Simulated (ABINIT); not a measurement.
# CaH2O2 (C2): a self-consistent loop beyond G0W0, cycle by cycle, part 3 of 3

Aim: iterate the self-energy on CaH2O2 (C2) and follow the gap from cycle to cycle.

ABINIT 10.8.3; LDA and many-body steps on it, plane waves. Known limits of the many-body steps: not at the basis limit; coarse k mesh.

So far. Step 10 (evGW, cycle 1): Against G0W0 in ABINIT (4×4×2 mesh, 49 bands, screening to 106.1 eV, Godby-Needs plasmon pole), the gap moves by +1.073 eV. Step 13 (evGW, cycle 2): Against the cycle before, the gap moves by +0.080 eV.

## (14) Screening, 4×4×2 mesh, 49 bands, screening to 106.1 eV

This step: RPA screening on LDA, plane waves, norm-conserving pseudopotentials.

Input file run.abi:

```
acell 3*1.0 Angstrom
rprim 
  3.158491000000 -1.795717000000 -0.000000000000
  3.158491000000 1.795717000000 -0.000000000000
  -0.632559000000 -0.000000000000 4.971124000000
ntypat 3
znucl 20 1 8
natom 5
typat 1 2 2 3 3
xred 
  0.945035000000 0.054965000000 0.000000000000
  0.146910000000 0.430865000000 0.583473000000
  0.569135000000 0.853090000000 0.416527000000
  0.254064000000 0.361237000000 0.769702000000
  0.638763000000 0.745936000000 0.230298000000
pp_dirpath "pseudos"
pseudos "Ca.upf, H.upf, O.upf"
ecut 36
ngkpt 4 4 2
nshiftk 1
shiftk 0 0 0
kptopt 1
chksymbreak 0
istwfk *1
occopt 1
irdwfk 1
optdriver 3
nband 49
ecuteps 3.9
inclvkb 2
awtr 1
symchi 1
gwcalctyp 10
mbpt_sciss 4.574 eV
nqptdm 1
qptdm 
  0 0 0
indata_prefix "in"
outdata_prefix "out"
tmpdata_prefix "tmp"
```

The run is started by

```sh
$ OMP_NUM_THREADS=1 mpirun -n 4 abinit run.abi > log
```

Numbers of over 12 decimals in the logs are rounded to 6 here.

Log:

```text
.Version 10.8.3 of ABINIT. v10.8.2 released Aug 2026.

 Symmetries : space group C2 (#  5); Bravais mC (1-face-center monocl.)
[... echo of the input left out ...]
== DATASET  1 ==================================================================
-   mpi_nproc: 4, omp_nthreads: 1 (-1 if OMP is not activated)

--- !DatasetInfo
iteration_state: {dtset: 1, }
dimensions: {natom: 5, nkpt: 14, mband: 49, nsppol: 1, nspinor: 1, nspden: 1, mpw: 3966, }
cutoff_energies: {ecut:  36.0, pawecutdg:  -1.0, }
[...]
[... chi0 elements left out ...]
 For q-point:  0.000010 0.000020 0.000030
  dielectric constant =   2.1382
  dielectric constant without local fields =   2.2979

  Average fulfillment of the sum rule on Im[epsilon] for q-point    1 :     52.67  [%]
[... wings left out ...]
== END DATASET(S) ==============================================================
================================================================================

 -outvars: echo values of variables after computation  --------
           etotal      0.0000000000E+00
            nband          49
             nkpt          14
          spgroup           5
 [... the other variables as echoed above ...]

 Calculation completed.
```

Wall time 6.4 s (4 MPI ranks of Arm Neoverse V1, shared host); peak memory 0.81 GiB; 25 s of CPU time.

This step gave:

```yaml
eps_infinity_with_local_fields_on_this_mesh_along_the_program_s_q_direction: 2.138
the_same_without_local_fields: 2.298
plasma_frequency: 24.22 eV
plane_waves_in_the_screening_matrix: 123
```

This screening uses the functional's bands under a rigid shift, the mean opening of the cycle before.

## (15) Screening, 4×4×2 mesh, 49 bands, screening to 106.1 eV

This step: RPA screening on LDA from quasiparticle energies, plane waves, norm-conserving pseudopotentials.

Edit run.abi of step 14 so:

```diff
@@ -32,7 +32,19 @@
 symchi 1
+irdqps 1
 gwcalctyp 10
-mbpt_sciss 4.574 eV
-nqptdm 1
+nqptdm 13
 qptdm 
-  0 0 0
+  0.2500000000 0.0000000000 0.0000000000
+  0.5000000000 0.0000000000 0.0000000000
+  0.2500000000 0.2500000000 0.0000000000
+  0.5000000000 0.2500000000 0.0000000000
+  -0.2500000000 0.2500000000 0.0000000000
+  0.5000000000 0.5000000000 0.0000000000
+  0.0000000000 0.0000000000 0.5000000000
+  0.2500000000 0.0000000000 0.5000000000
+  0.5000000000 0.0000000000 0.5000000000
+  0.2500000000 0.2500000000 0.5000000000
+  0.5000000000 0.2500000000 0.5000000000
+  -0.2500000000 0.2500000000 0.5000000000
+  0.5000000000 0.5000000000 0.5000000000
 indata_prefix "in"
```

Input file mrgscr.stdin:

```
2
merged
q0_SCR
out_SCR
1
```

The run is started by

```sh
$ OMP_NUM_THREADS=1 mpirun -n 4 abinit run.abi > log; mrgscr < mrgscr.stdin
```

Log:

```text
.Version 10.8.3 of ABINIT. v10.8.2 released Aug 2026.

 Symmetries : space group C2 (#  5); Bravais mC (1-face-center monocl.)
[... echo of the input left out ...]
== DATASET  1 ==================================================================
-   mpi_nproc: 4, omp_nthreads: 1 (-1 if OMP is not activated)

--- !DatasetInfo
iteration_state: {dtset: 1, }
dimensions: {natom: 5, nkpt: 14, mband: 49, nsppol: 1, nspinor: 1, nspden: 1, mpw: 3966, }
cutoff_energies: {ecut:  36.0, pawecutdg:  -1.0, }
[...]
q-point number  1        q = ( 0.250000, 0.000000, 0.000000) [r.l.u.]
--------------------------------------------------------------------------------
[... chi0 elements left out ...]
  Average fulfillment of the sum rule on Im[epsilon] for q-point    2 :     63.95  [%]

--------------------------------------------------------------------------------
  q-point number  2        q = ( 0.500000, 0.000000, 0.000000) [r.l.u.]
--------------------------------------------------------------------------------
[... chi0 elements left out ...]
  Average fulfillment of the sum rule on Im[epsilon] for q-point    3 :     55.27  [%]

 [... 11 further q-points ...]
```

Elapsed: 16 s, on 4 MPI ranks; peak memory 0.72 GiB; 62 s of CPU time.

This step gave:

```yaml
plasma_frequency: 24.22 eV
plane_waves_in_the_screening_matrix: 123
```

This screening reads the quasiparticle levels of the cycle before.

## (16) evGW, cycle 3

This step: evGW on LDA, plane waves, norm-conserving pseudopotentials.

Edit run.abi of step 15 so:

```diff
@@ -26,12 +26,10 @@
 irdwfk 1
-optdriver 3
+optdriver 4
 nband 49
-ecuteps 3.9
-inclvkb 2
-awtr 1
-symchi 1
-irdqps 1
 gwcalctyp 10
-nqptdm 13
-qptdm 
+ecutsigx 36
+symsigma 1
+nkptgw 14
+kptgw 
+  0.0000000000 0.0000000000 0.0000000000
   0.2500000000 0.0000000000 0.0000000000
@@ -49,2 +47,21 @@
   0.5000000000 0.5000000000 0.5000000000
+bdgw 
+  7 16
+  7 16
+  7 16
+  7 16
+  7 16
+  7 16
+  7 16
+  7 16
+  7 16
+  7 16
+  7 16
+  7 16
+  7 16
+  7 16
+ecuteps 3.9
+irdscr 1
+ppmodel 1
+irdqps 1
 indata_prefix "in"
```

The run is started by

```sh
$ OMP_NUM_THREADS=1 mpirun -n 4 abinit run.abi > log
```

Log:

```text
.Version 10.8.3 of ABINIT. v10.8.2 released Aug 2026.

 Symmetries : space group C2 (#  5); Bravais mC (1-face-center monocl.)
[... echo of the input left out ...]
== DATASET  1 ==================================================================
-   mpi_nproc: 4, omp_nthreads: 1 (-1 if OMP is not activated)

--- !DatasetInfo
iteration_state: {dtset: 1, }
dimensions: {natom: 5, nkpt: 14, mband: 49, nsppol: 1, nspinor: 1, nspden: 1, mpw: 3966, }
cutoff_energies: {ecut:  36.0, pawecutdg:  -1.0, }
[...]
.  kptgw no:  3; Maximum DeltaE = (  -0.005   0.000) for band index: 10
[...]
.  kptgw no: 13; Maximum DeltaE = (  -0.005   0.000) for band index:  9
.  kptgw no: 14; Maximum DeltaE = (  -0.005   0.000) for band index:  2

== END DATASET(S) ==============================================================
================================================================================

 -outvars: echo values of variables after computation  --------
           etotal      0.0000000000E+00
            nband          49
             nkpt          14
          spgroup           5
 [... the other variables as echoed above ...]

 Calculation completed.
```

The job ended after 55 s (4 MPI ranks; peak memory 1.3 GiB).

This step gave:

| Quantity | Value |
| --- | --- |
| quasiparticle gap on the mesh | 7.723 eV |
| gap of the density functional on the mesh | 3.933 eV |
| k of the valence top | 0, 0, 0 |
| k of the conduction bottom | 0, 0, 0 |
| least direct quasiparticle gap on the computed points | 7.723 eV |

Against the cycle before, the gap moves by +0.010 eV.

## (17) Screening, 4×4×2 mesh, 49 bands, screening to 106.1 eV

This step: RPA screening on LDA, plane waves, norm-conserving pseudopotentials.

Input file run.abi:

```
acell 3*1.0 Angstrom
rprim 
  3.158491000000 -1.795717000000 -0.000000000000
  3.158491000000 1.795717000000 -0.000000000000
  -0.632559000000 -0.000000000000 4.971124000000
ntypat 3
znucl 20 1 8
natom 5
typat 1 2 2 3 3
xred 
  0.945035000000 0.054965000000 0.000000000000
  0.146910000000 0.430865000000 0.583473000000
  0.569135000000 0.853090000000 0.416527000000
  0.254064000000 0.361237000000 0.769702000000
  0.638763000000 0.745936000000 0.230298000000
pp_dirpath "pseudos"
pseudos "Ca.upf, H.upf, O.upf"
ecut 36
ngkpt 4 4 2
nshiftk 1
shiftk 0 0 0
kptopt 1
chksymbreak 0
istwfk *1
occopt 1
irdwfk 1
optdriver 3
nband 49
ecuteps 3.9
inclvkb 2
awtr 1
symchi 1
gwcalctyp 10
mbpt_sciss 4.584 eV
nqptdm 1
qptdm 
  0 0 0
indata_prefix "in"
outdata_prefix "out"
tmpdata_prefix "tmp"
```

Log:

```text
.Version 10.8.3 of ABINIT. v10.8.2 released Aug 2026.

 Symmetries : space group C2 (#  5); Bravais mC (1-face-center monocl.)
[... echo of the input left out ...]
== DATASET  1 ==================================================================
-   mpi_nproc: 4, omp_nthreads: 1 (-1 if OMP is not activated)

--- !DatasetInfo
iteration_state: {dtset: 1, }
dimensions: {natom: 5, nkpt: 14, mband: 49, nsppol: 1, nspinor: 1, nspden: 1, mpw: 3966, }
cutoff_energies: {ecut:  36.0, pawecutdg:  -1.0, }
[...]
[... chi0 elements left out ...]
 For q-point:  0.000010 0.000020 0.000030
  dielectric constant =   2.1376
  dielectric constant without local fields =   2.2971

  Average fulfillment of the sum rule on Im[epsilon] for q-point    1 :     52.69  [%]
[... wings left out ...]
== END DATASET(S) ==============================================================
================================================================================

 -outvars: echo values of variables after computation  --------
           etotal      0.0000000000E+00
            nband          49
             nkpt          14
          spgroup           5
 [... the other variables as echoed above ...]

 Calculation completed.
```

Wall time 6.8 s (4 MPI ranks); peak memory 0.8 GiB.

This step gave:

- ε∞ with local fields, on this mesh, along the program's q direction: 2.138
- the same without local fields: 2.297
- plasma frequency: 24.22 eV
- plane waves in the screening matrix: 123

This screening uses the functional's bands under a rigid shift, the mean opening of the cycle before.

## (18) Screening, 4×4×2 mesh, 49 bands, screening to 106.1 eV

This step: RPA screening on LDA from quasiparticle energies, plane waves, norm-conserving pseudopotentials.

Edit run.abi of step 17 so:

```diff
@@ -32,7 +32,19 @@
 symchi 1
+irdqps 1
 gwcalctyp 10
-mbpt_sciss 4.584 eV
-nqptdm 1
+nqptdm 13
 qptdm 
-  0 0 0
+  0.2500000000 0.0000000000 0.0000000000
+  0.5000000000 0.0000000000 0.0000000000
+  0.2500000000 0.2500000000 0.0000000000
+  0.5000000000 0.2500000000 0.0000000000
+  -0.2500000000 0.2500000000 0.0000000000
+  0.5000000000 0.5000000000 0.0000000000
+  0.0000000000 0.0000000000 0.5000000000
+  0.2500000000 0.0000000000 0.5000000000
+  0.5000000000 0.0000000000 0.5000000000
+  0.2500000000 0.2500000000 0.5000000000
+  0.5000000000 0.2500000000 0.5000000000
+  -0.2500000000 0.2500000000 0.5000000000
+  0.5000000000 0.5000000000 0.5000000000
 indata_prefix "in"
```

mrgscr.stdin is that of step 15.

The run is started by

```sh
$ OMP_NUM_THREADS=1 mpirun -n 4 abinit run.abi > log; mrgscr < mrgscr.stdin
```

Log:

```text
.Version 10.8.3 of ABINIT. v10.8.2 released Aug 2026.

 Symmetries : space group C2 (#  5); Bravais mC (1-face-center monocl.)
[... echo of the input left out ...]
== DATASET  1 ==================================================================
-   mpi_nproc: 4, omp_nthreads: 1 (-1 if OMP is not activated)

--- !DatasetInfo
iteration_state: {dtset: 1, }
dimensions: {natom: 5, nkpt: 14, mband: 49, nsppol: 1, nspinor: 1, nspden: 1, mpw: 3966, }
cutoff_energies: {ecut:  36.0, pawecutdg:  -1.0, }
[...]
q-point number  1        q = ( 0.250000, 0.000000, 0.000000) [r.l.u.]
--------------------------------------------------------------------------------
[... chi0 elements left out ...]
  Average fulfillment of the sum rule on Im[epsilon] for q-point    2 :     63.97  [%]

--------------------------------------------------------------------------------
  q-point number  2        q = ( 0.500000, 0.000000, 0.000000) [r.l.u.]
--------------------------------------------------------------------------------
[... chi0 elements left out ...]
  Average fulfillment of the sum rule on Im[epsilon] for q-point    3 :     55.28  [%]

 [... 11 further q-points ...]
```

It took 15 s on 4 MPI ranks; peak memory 0.72 GiB; 62 s of CPU time.

This step gave:

```yaml
plasma_frequency: 24.22 eV
plane_waves_in_the_screening_matrix: 123
```

This screening reads the quasiparticle levels of the cycle before.

## (19) evGW, cycle 4

This step: evGW on LDA, plane waves, norm-conserving pseudopotentials.

Edit run.abi of step 18 so:

```diff
@@ -26,12 +26,10 @@
 irdwfk 1
-optdriver 3
+optdriver 4
 nband 49
-ecuteps 3.9
-inclvkb 2
-awtr 1
-symchi 1
-irdqps 1
 gwcalctyp 10
-nqptdm 13
-qptdm 
+ecutsigx 36
+symsigma 1
+nkptgw 14
+kptgw 
+  0.0000000000 0.0000000000 0.0000000000
   0.2500000000 0.0000000000 0.0000000000
@@ -49,2 +47,21 @@
   0.5000000000 0.5000000000 0.5000000000
+bdgw 
+  7 16
+  7 16
+  7 16
+  7 16
+  7 16
+  7 16
+  7 16
+  7 16
+  7 16
+  7 16
+  7 16
+  7 16
+  7 16
+  7 16
+ecuteps 3.9
+irdscr 1
+ppmodel 1
+irdqps 1
 indata_prefix "in"
```

The run is started by

```sh
$ OMP_NUM_THREADS=1 mpirun -n 4 abinit run.abi > log
```

Log:

```text
.Version 10.8.3 of ABINIT. v10.8.2 released Aug 2026.

 Symmetries : space group C2 (#  5); Bravais mC (1-face-center monocl.)
[... echo of the input left out ...]
== DATASET  1 ==================================================================
-   mpi_nproc: 4, omp_nthreads: 1 (-1 if OMP is not activated)

--- !DatasetInfo
iteration_state: {dtset: 1, }
dimensions: {natom: 5, nkpt: 14, mband: 49, nsppol: 1, nspinor: 1, nspden: 1, mpw: 3966, }
cutoff_energies: {ecut:  36.0, pawecutdg:  -1.0, }
[...]
.  kptgw no:  3; Maximum DeltaE = (   0.000   0.000) for band index:  3
[...]
.  kptgw no: 13; Maximum DeltaE = (  -0.001  -0.000) for band index:  2
.  kptgw no: 14; Maximum DeltaE = (  -0.001   0.000) for band index: 10

== END DATASET(S) ==============================================================
================================================================================

 -outvars: echo values of variables after computation  --------
           etotal      0.0000000000E+00
            nband          49
             nkpt          14
          spgroup           5
 [... the other variables as echoed above ...]

 Calculation completed.
```

Elapsed: 55 s, on 4 MPI ranks; peak memory 1.3 GiB; 3.6 min of CPU time.

Numbers from this step:

| Property | Result |
| --- | --- |
| quasiparticle gap on the mesh | 7.724 eV |
| gap of the density functional on the mesh | 3.933 eV |
| k of the valence top | 0, 0, 0 |
| k of the conduction bottom | 0, 0, 0 |
| least direct quasiparticle gap on the computed points | 7.724 eV |

Against the cycle before, the gap moves by +0.001 eV.

## (20) Side by side

Times are wall times on 4 MPI ranks of Arm Neoverse V1, shared host, good to a factor of about two. A run's time includes the screening step that it read.

```csv
run,mesh,bands,screening cutoff (eV),DFT gap (eV),gap on the mesh (eV),direct (eV),ε∞ used,time
G0W0,4×4×2,49,106.1,3.933,6.560,6.572,2.60,24 s
"evGW0, cycle 1",4×4×2,49,106.1,3.933,7.084,7.084,2.60,74 s
"evGW0, cycle 2",4×4×2,49,106.1,3.933,6.965,6.971,2.60,74 s
"evGW0, cycle 3",4×4×2,49,106.1,3.933,6.965,6.970,2.60,75 s
"evGW, cycle 1",4×4×2,49,106.1,3.933,7.633,7.633,2.20,77 s
"evGW, cycle 2",4×4×2,49,106.1,3.933,7.713,7.713,2.14,76 s
"evGW, cycle 3",4×4×2,49,106.1,3.933,7.723,7.723,2.14,77 s
"evGW, cycle 4",4×4×2,49,106.1,3.933,7.724,7.724,2.14,77 s
```

## (21) Results

```
G0W0           : 6.560 eV
evGW0, cycle 1 : 7.084 eV
evGW0, cycle 2 : 6.965 eV
evGW0, cycle 3 : 6.965 eV
evGW, cycle 1  : 7.633 eV
evGW, cycle 2  : 7.713 eV
evGW, cycle 3  : 7.723 eV
evGW, cycle 4  : 7.724 eV
known limits   : not at the basis limit; coarse k mesh
```

Only the bands that the input lists are updated; the others, empty or deep, keep the functional's energies or take a rigid shift. The evGW loop starts from the last levels of evGW0, so its cycles and time come on top of those. evGW0 ends at 6.96 eV, +0.40 eV from G0W0, after 3 cycles that took 2.8 min beside the first screening; the last moved the gap by 0.000 eV. evGW ends at 7.72 eV, +1.16 eV from G0W0, after 4 cycles that took 5.1 min beside the first screening; the last moved the gap by 0.001 eV. The first cycle of evGW0 takes the full correction, without the factor Z, so it overshoots the one-shot value. Bands and cutoff are finite, so the gap is not at the basis limit. The miss can reach some tenths of an eV and take either sign; the mesh is an error of its own. The 4×4×2 mesh is coarse for this cell, which bears on the long-range parts of exchange and screening. In the updated screening the q = 0 part is built from Kohn-Sham bands under a rigid shift, the other q from the quasiparticle levels.

[Paths, hosts, dates, memory and timing lines, banners, echoed tables and standing remarks are left out of the program output.]

[Logs are printed without paths, hosts, clocks, repeated set-up lines and the standing remarks that a program may print on its own settings, such as how far it seeks lower states.]

[Runs of the session that timed out or met a known fault of the program may be left out.]

[Hosts, paths, dates, database ids (printed as entryN), source tags and the programs' standing remarks are cut or masked in the printed files.]

[G0W0 gaps are taken among the corrected bands and points alone; a level outside them can change the order at an edge.]

[Where the unnamed code stands beside ABINIT at settings called matched, ABINIT's density can come from a denser mesh and the files from another edition; pairs whose starting gaps differed by over 0.03 eV were left out, so agreement reads better than it is.]
